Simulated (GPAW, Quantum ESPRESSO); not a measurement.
Two runs for the Ti K edge of atom 1 in KTiS2 (R3m). Run A: Quantum ESPRESSO XSpectra, LDA, excited-electron core hole (neutral cell), 12-atom cell with 6.3 Å between holes, 5×5×3 k points, dipole transitions, Lorentzian half width 0.4 eV. Run B differs in one choice.

Energy from the energy zero of the input (xe0, at the border of filled and empty states); intensity scaled to a mean of 1 over the first 20 eV:

| E (eV) | A | B |
| --- | --- | --- |
| -2.00 | 0.03 | 0.03 |
| -1.25 | 0.03 | 0.04 |
| -0.50 | 0.04 | 0.06 |
| 0.25 | 0.10 | 0.11 |
| 1.00 | 0.12 | 0.13 |
| 1.75 | 0.11 | 0.13 |
| 2.50 | 0.13 | 0.16 |
| 3.25 | 0.19 | 0.22 |
| 4.00 | 0.27 | 0.32 |
| 4.75 | 0.60 | 0.64 |
| 5.50 | 0.82 | 0.85 |
| 6.25 | 0.91 | 0.99 |
| 7.00 | 1.11 | 1.16 |
| 7.75 | 1.34 | 1.33 |
| 8.50 | 1.63 | 1.44 |
| 9.25 | 1.75 | 1.43 |
| 10.00 | 1.32 | 1.32 |
| 10.75 | 1.04 | 1.22 |
| 11.50 | 0.96 | 1.18 |
| 12.25 | 1.06 | 1.19 |
| 13.00 | 1.19 | 1.21 |
| 13.75 | 1.14 | 1.23 |
| 14.50 | 1.24 | 1.25 |
| 15.25 | 1.22 | 1.27 |
| 16.00 | 1.11 | 1.30 |
| 16.75 | 1.27 | 1.34 |
| 17.50 | 1.55 | 1.38 |
| 18.25 | 1.61 | 1.40 |
| 19.00 | 1.69 | 1.41 |
| 19.75 | 1.53 | 1.40 |
| 20.50 | 1.39 | 1.40 |
| 21.25 | 1.22 | 1.39 |
| 22.00 | 1.39 | 1.39 |
| 22.75 | 1.60 | 1.38 |
| 23.50 | 1.56 | 1.38 |
| 24.25 | 1.32 | 1.37 |
| 25.00 | 1.52 | 1.36 |
| 25.75 | 1.26 | 1.35 |
| 26.50 | 1.48 | 1.35 |
| 27.25 | 1.54 | 1.34 |
| 28.00 | 1.40 | 1.33 |
| 28.75 | 1.44 | 1.32 |
| 29.50 | 1.38 | 1.30 |
| 30.25 | 1.39 | 1.28 |
| 31.00 | 1.33 | 1.26 |
| 31.75 | 1.20 | 1.24 |

**Question.** What was changed?
a) the k mesh of the spectrum
b) the size of the supercell
c) the plane-wave cutoff
d) the broadening

(d): run B changes the broadening from Lorentzian half width 0.4 eV to Lorentzian half width 0.47 eV up to 4 eV, rising linearly to 4 eV at 25 eV. The scaled spectrum changes by 11 % r.m.s. The highest intensity below 24 eV goes from 9.1 eV (1.75) to 8.8 eV (1.45). Other settings could leave a like mark; this is the one that was changed.

Measured cost of this study's runs, whether or not they are used above (LDA, KTiS2, cutoff 41 Ry), on shared hosts:

| program | run | atoms | k-mesh | core hole | hardware | wall time |
| --- | --- | --- | --- | --- | --- | --- |
| Quantum ESPRESSO's pw.x | SCF | 4 | 9×9×9 | – | 4 MPI ranks of Arm Neoverse V2 | 47 s |
| Quantum ESPRESSO's pw.x | SCF | 12 | 5×5×4 | XCH | 4 MPI ranks of Arm Neoverse V2 | 1.9 min |
| Quantum ESPRESSO's xspectra.x | absorption spectrum | 12 | 5×5×3 | XCH | 4 MPI ranks of Arm Neoverse V2 | 3.8 min |
| Quantum ESPRESSO's xspectra.x | a stored spectrum broadened anew | 12 | 5×5×3 | XCH | 1 thread of Arm Neoverse V2 | 4.1 s |

Each time is that of one step. Some steps read the files of earlier runs, which need not all be listed here.

[Hosts, paths, dates, database ids (printed as entryN), source tags and the programs' standing remarks are cut or masked in the printed files.]

[Lists of maxima count a maximum above −3 eV only where it reaches 4 % of the highest in the window and stands out from its surroundings by 2 % of it (1.5 % where it reaches 55 %); shoulders and weaker maxima are passed over, and of the rest the first, up to two pre-edge ones and the few strongest are named.]

[This study's Quantum ESPRESSO runs used version 7.5.]
